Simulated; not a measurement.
**Where Y_In puts its levels in the gap of In2O3 (R-3c)**

Charge states of Y_In in In2O3 (R-3c), set against the band edges. Model: a cell of 80 host atoms with 1 In taken out and 1 Y put in.

Program: an electronic-structure code. Level of theory: place-levels on r2SCAN runs: charge-transition levels and formation energies with image-charge correction and potential alignment at the atomic sites; PAW set soft_1. Results are calculated unless marked as measured.

The experiments to compare with:

“Fabrication and performance enhancement of an In2O3/BiVO4 heterojunction for N-butanol gas sensing applications” (2024, pmc:11650617) reports for In2O3, rhombohedral (corundum-type), from the matched diffraction card and hexagonal indexing, by UV-visible absorption, Tauc-type extrapolation (hydrothermally grown microspheres, annealed at 400 C): band gap (optical gap from linear extrapolation of the absorption edge) 3.08 eV [Tauc-type extrapolation of powder absorption edge; transition type (direct or indirect) …].

This is a report of a sequence of runs, with most program output left out.

## Step 1: Starting point

The cell holds 80 atoms: 31 In, 1 Y and 48 O. Its edges and angles: a = 11.607 Å, b = 11.607 Å, c = 11.607 Å, α = 56.7°, β = 56.7°, γ = 56.7°. It derives from In2O3 (space group R-3c). Nearest the centre at fractional (0.429, 0.429, 0.429): Y2 at 0.00 Å, O50 at 2.13 Å, O28 at 2.13 Å, O19 at 2.13 Å, O27 at 2.26 Å, O16 at 2.26 Å, O45 at 2.26 Å, In1 at 3.12 Å.

Structure file:

Known beforehand: the electronic dielectric constant, (5.22, 5.22, 4.98), and the static one, (12.14, 12.14, 15.15), computed on the host (DFPT, PBEsol, on the r2SCAN cell), and a cell off the functional's own equilibrium shifts the ionic part.

The cell's shortest repeat is 11.0 Å.

## Step 2: What was run first

A transition level is the Fermi level at which two charge states cost the same, so each charge needs its own total energy, at its own relaxed structure.

Each atom starts 0.05 Å or so off its site in a random direction: a symmetric start keeps its symmetry, and would miss off-centre moves and Jahn–Teller distortions. Forces are taken at one point at (¼, ¼, ¼). The cell holds 1 electron more than the neutral one, with a uniform background that keeps it neutral on the whole. The electron count is odd, so at least one spin is unpaired; this run locks the moment at 1 μB.

The sampling was tested on the host first: at the k-points planned (1x1x1 shifted 0.25 0.25 0.25) its energy lies 0.006 eV an atom from the dense-mesh value, under the bound of 0.02 eV set for this test; that bounds the host's error, not the defect's.

One of the inputs; charge, spin and start change from state to state.

qm1_M1.relax/input.yaml reads:

```yaml
crystal:
  lattice:
    - [2.75434774, 1.59022343, 4.85449674]
    - [-2.75434774, 1.59022343, 4.85449674]
    - [0.0, -3.1804468, 4.85449676]
  atoms:
    - { symbol: In, position: [0.64293421, 0.64293421, 0.64293421] }
    - { symbol: In, position: [0.85706579, 0.85706579, 0.85706579] }
    - { symbol: In, position: [0.35706579, 0.35706579, 0.35706579] }
    - { symbol: In, position: [0.14293421, 0.14293421, 0.14293421] }
    - { symbol: O, position: [0.04658888, 0.75, 0.45341112] }
    - { symbol: O, position: [0.75, 0.45341112, 0.04658888] }
    - { symbol: O, position: [0.45341112, 0.04658888, 0.75] }
    - { symbol: O, position: [0.95341112, 0.25, 0.54658888] }
    - { symbol: O, position: [0.54658888, 0.95341112, 0.25] }
    - { symbol: O, position: [0.25, 0.54658888, 0.95341112] }
  supercell: [2, 2, 2]
  defects: [{ substitution: { at: 1, symbol: "Y" } }]
total_charge: -1
basis:
  ecutwfc: 500
  xc_grid: 2
hamiltonian:
  xc: r2scan
  pseudopotentials: { kind: paw, paw: { folder: soft_1 } }
kpoints:
  mp_grid: { grid: [1, 1, 1], shift: [0.25, 0.25, 0.25] }
magnetization:
  spin_polarized: true
  initial_magnetization: 1
  spin_locking: { lock_magnetization: hard }
scf:
  occupations: { method: fixed }
  max_iter: 60
output:
  forces: true
  charged_corrections:
    epsilon: [5.22, 5.22, 4.98]
    static_epsilon: [12.14, 12.14, 15.15]
relax:
  f_tol: 0.02
  max_steps: 80
  random_displacement: { amplitude: 0.05, seed: 3822 }
checkpoint:
  write: "../qm1_M1.relax.run"
  compress: false
  write_wavefunctions: true
  write_every: 100000
```

On the command line:

```bash
$ dft run input.yaml --threads 4 --pin off --max-ram 15073MiB --backend cpu --events-out ev --progress --plain --runs-dir out
```

Defect states can disperse in a cell of this size, so the energy is taken again at a 2×2×2 shifted mesh, on the relaxed structure.

The run of this state that the levels use, under r2SCAN:

qm1_M1.point/input.yaml reads:

```yaml
crystal:
  checkpoint: "../qm1_M1.relax.run"
  host: checkpoint
total_charge: -1
basis:
  ecutwfc: 500
  xc_grid: 2
hamiltonian:
  xc: r2scan
  pseudopotentials: { kind: paw, paw: { folder: soft_1 } }
kpoints:
  mp_grid: { grid: [2, 2, 2], shift: [0.5, 0.5, 0.5] }
magnetization:
  spin_polarized: true
  initial_magnetization: 1
  spin_locking: { lock_magnetization: hard }
scf:
  occupations: { method: fermi_dirac, width: 0.01 }
  max_iter: 60
output:
  forces: true
  eigenvalues: true
  charged_corrections:
    epsilon: [5.22, 5.22, 4.98]
    static_epsilon: [12.14, 12.14, 15.15]
    defect_position: [0.428533, 0.428533, 0.428533]
  eigenstates: { localisation: true }
  populations: true
  efg: {}
  band_densities: [{ bands: [v1, v1] }, { bands: [c1, c1] }]
  write_density: true
  write_potential: true
  volumetric_format: npy
checkpoint:
  read: "../qm1_M1.relax.run"
  write: "../qm1_M1.point.run"
  compress: false
  write_wavefunctions: false
  write_every: 100000
```

Relaxations under r2SCAN at one point at (¼, ¼, ¼); times on 4 threads of Arm Neoverse V1, shared host:

| charge | moment (μB) | occupations | outcome | steps | largest displacement against the far atoms (Å) | time |
| --- | --- | --- | --- | --- | --- | --- |
| −1 | 1 | fixed | converged | 5 | 0.08 | 10 min |
| 0 | 0 | fixed | converged | 5 | 0.08 | 4.6 min |
| +1 | 1 | fixed | converged | 6 | 0.09 | 20 min |

Single points under r2SCAN at a 2×2×2 shifted mesh; times on 4 threads of Arm Neoverse V1, shared host:

| charge | moment (μB) | occupations | outcome | time |
| --- | --- | --- | --- | --- |
| −1 | 1 | fermi-dirac | converged | 10 min |
| 0 | 0 | fermi-dirac | converged | 2.4 min |
| +1 | 1 | fermi-dirac | converged | 14 min |

Distances (Å) from Y2 to the nearest atoms after relaxation with r2SCAN:

| charge | moment (μB) | 1. | 2. | 3. | 4. | 5. | 6. |
| --- | --- | --- | --- | --- | --- | --- | --- |
| −1 | 1 | O 2.19 | O 2.19 | O 2.19 | O 2.33 | O 2.33 | O 2.33 |
| 0 | 0 | O 2.19 | O 2.19 | O 2.19 | O 2.33 | O 2.33 | O 2.33 |
| +1 | 1 | O 2.19 | O 2.19 | O 2.19 | O 2.33 | O 2.33 | O 2.33 |

## Step 3: Levels against the band edges, r2SCAN

A charged cell interacts with its images and the background, and its potential has another zero than the host's. place-levels removes the first by a point-charge model, screened by the static dielectric constant since the ions have relaxed around the charge, and the second by comparing potentials at atoms far from the defect.

The host is a run of the defect-free crystal in the same cutoffs, grids and k-points, so that basis and sampling errors cancel in part in the differences. The host is run in a cell of 10 atoms on a matching mesh. Its band edges are searched through the zone by a band path, so the gap is smaller than, or equal to, that on the mesh. Chemical potentials are energies per atom of In (body-centred tetragonal) and Y (hcp), run with the same functional and cutoff.

levels.point.yaml reads:

```yaml
host:
  run: host.point.run
states: [qm1_M1.point.run, q0.point.run, qp1_M1.point.run]
geometry_from:
  qm1_M1.point.run: qm1_M1.relax.run
  q0.point.run: q0.relax.run
  qp1_M1.point.run: qp1_M1.relax.run
  host.point.run: host.relax.run
chemical_potentials:
  In:
    energy: -5611.882005
    dataset: <sha256 of the dataset>
  "Y":
    energy: -3859.72699
    dataset: "<sha256 of the dataset>"
epsilon: [5.22, 5.22, 4.98]
static_epsilon: [12.14, 12.14, 15.15]
vertical:
  - { from: qm1_M1.point.run, to: qm1_M1.point_neutral.run }
  - { from: qp1_M1.point.run, to: qp1_M1.point_neutral.run }
```

On the command line:

```bash
$ dft place-levels levels.point.yaml -- --threads 4 --pin off --max-ram 15073MiB
```

Wall time 0.42 s (4 threads of Arm Neoverse V1, shared host).

Levels between the charges placed, in eV above the valence top:

|  | gap (eV) | (+1/0) | (0/−1) |
| --- | --- | --- | --- |
| r2SCAN | 1.80 | 0.00 | 1.82 |

Corrections by state:

| charge | moment (μB) | image terms and alignment (eV) | band filling (eV) | ε used | over the lowest of its charge, as the program ranks them, band filling apart (eV) |
| --- | --- | --- | --- | --- | --- |
| +1 | 1.0 | 0.131 | -0.108 | principal values (12.14, 12.14, 15.15) | 0.000 |
| 0 | 0.0 | 0.000 | - | - | 0.000 |
| −1 | 1.0 | 0.055 | -1.353 | principal values (12.14, 12.14, 15.15) | 0.000 |

The charged structures listed were also run neutral, and place-levels reads from each pair, by the potential or the spins, how wide the charge is by which they differ; that can be the carrier of either run.

| charge | rms radius (Å) | spread where it is widest against the cell (Å) | wide from (Å) | reading |
| --- | --- | --- | --- | --- |
| +1 | 7.1 | 4.38 | 1.57 | wide |
| −1 | 6.6 | 3.78 | 1.57 | wide |

The neutral runs of these pairs need not share the spin of the lowest neutral state, and very wide values only mean spread over the cell.

From the program's caveats on the states, each cut to its opening words:

- charge +1 (1 μB): it parts from the run at its places by a charge that spreads by about 4.4 Å along one vector (1.6 Å or more is wide), by its potential at epsilon [5.22, 5.22, [...]
- charge +1 (1 μB): a band-filling correction moves a carrier to the host's band edge, which changes its energy by -0.108 eV
- charge +1 (1 μB), −1 (1 μB): flagged: stability check not made
- charge −1 (1 μB): it parts from the run at its places by a charge that spreads by about 3.8 Å along one vector (1.6 Å or more is wide), by its potential at epsilon [5.22, 5.22, [...]
- charge −1 (1 μB): a band-filling correction moves a carrier to the host's band edge, which changes its energy by -1.353 eV
- charge −1 (1 μB): its moments are held at its close (magnetization.spin_locking), by a field of 0.475 eV a Bohr magneton, and its energy and levels are of the state that this [...]

The host's formation energy from the elements is -1.822 eV per atom; it sets how far the chemical potentials can move.

Formation energies (eV), In-rich (Δμ(In) = 0.00 eV, Δμ(O) = -3.04 eV, Δμ(Y) = 0.00 eV):

| charge | Fermi level at the valence top | at the conduction bottom |
| --- | --- | --- |
| +1 | -4.82 | -3.02 |
| 0 | -4.82 | -4.82 |
| −1 | -3.01 | -4.81 |

Formation energies (eV), O-rich (Δμ(O) = 0.00 eV, Δμ(In) = -4.56 eV, Δμ(Y) = 0.00 eV):

| charge | Fermi level at the valence top | at the conduction bottom |
| --- | --- | --- |
| +1 | -9.38 | -7.58 |
| 0 | -9.38 | -9.38 |
| −1 | -7.56 | -9.36 |

## Step 4: Effect of the sampling

The relaxations' own energies give the levels at their sampling, for comparison.

levels.relax_mesh.yaml reads:

```yaml
host:
  run: host.relax.run
states: [qm1_M1.relax.run, q0.relax.run, qp1_M1.relax.run]
chemical_potentials:
  In:
    energy: -5611.882005
    dataset: <sha256 of the dataset>
  "Y":
    energy: -3859.72699
    dataset: "<sha256 of the dataset>"
```

On the command line:

```bash
$ dft place-levels levels.relax_mesh.yaml -- --threads 4 --pin off --max-ram 15073MiB
```

Wall time 0.13 s (4 threads).

Levels between neighbouring charges, in eV above the valence top:

|  | gap (eV) | (+1/0) | (0/−1) |
| --- | --- | --- | --- |
| one point at (¼, ¼, ¼) | 1.80 | 0.00 | 1.81 |
| a 2×2×2 shifted mesh | 1.80 | 0.00 | 1.82 |

Going from one point at (¼, ¼, ¼) to a 2×2×2 shifted mesh moves formation energies against the elements by up to 0.04 eV; band-filling terms, which differ between samplings, are in these energies.

## Step 5: What came out

* gap of the host: 1.80 eV (r2SCAN)
* level (plus 1/0): 0.00 eV above the valence top (-0.11 eV above the valence top without the band-filling term)
* level (0/minus 1): 1.82 eV above the valence top, past the conduction bottom (3.17 eV above the valence top without the band-filling term)
* lowest of the charges placed, just above the valence top (0.02 eV): 0
* lowest of the charges placed, just below the conduction bottom (0.02 eV): 0
* lowest formation energy at mid-gap of the charges run, In-rich: -4.82 eV
* lowest formation energy at mid-gap of the charges run, O-rich: -9.38 eV

What this shows: Of the charges placed (−1, 0 and +1), 0 is the lowest from 0.02 eV above the valence top to 0.02 eV below the conduction bottom, a gap of 1.80 eV. States placed: +1 at 1 μB; 0 at 0 μB; −1 at 1 μB. Other spin states or structures, where not listed, weren't placed. The program finds carriers beyond a band edge of the host and adds a band-filling term at charge −1 (-1.35 eV) and +1 (-0.11 eV); steps to such a charge show no bound level, and a defect level inside a band would be read the same way. Y is taken at its element; compounds, which aren't counted here, bound the chemical potentials and would shift these formation energies. The lowest formation energy (In-rich and O-rich) is negative across the gap, so the defect would form by itself: these chemical potentials lie beyond what competing compounds allow, or the host is unstable against it. Going from one point at (¼, ¼, ¼) to a 2×2×2 shifted mesh moves formation energies against the elements by up to 0.04 eV; band-filling terms, which differ between samplings, are in these energies. Limits: r2SCAN makes the gap too small and tends to spread out bound carriers; where a gas molecule sets a chemical potential or the host's formation energy, its binding is uncorrected; spin–orbit coupling, which can matter with heavy atoms, is left out.

Computed beside measured:

| quantity | measured | r2SCAN |
| --- | --- | --- |
| band gap (least gap of the host; the measured gap is an optical one, which needn't be the least gap) (eV) | 3.08 | 1.80 (-1.28 eV) |

Measured values from pmc:11650617 (2024).

Verdict: The band gap is off by -1.28 eV. Local and semilocal functionals usually give gaps below the measured ones. An optical gap can lie under the band gap by the exciton's binding. Spin-orbit coupling, left out here, can change the gap with such heavy elements. Zero-point and thermal motion shift the measured gap.

[Logs are printed without paths, hosts, clocks, repeated set-up lines and the standing remarks that a program may print on its own settings, such as how far it seeks lower states.]

[Hosts, paths, dates, database ids (printed as entryN), source tags and the programs' standing remarks are cut or masked in the printed files.]

[Where a table of states has a column of steps, it counts the stored structures, which are thinned; the runs took as many ionic steps or more.]

[A defect's name tells the site on which it was built; relaxed atoms can leave that site.]

[For some hosts the program warned that the k-mesh of the response run may be too coarse for force constants and the static dielectric constant; such warnings are not shown here.]
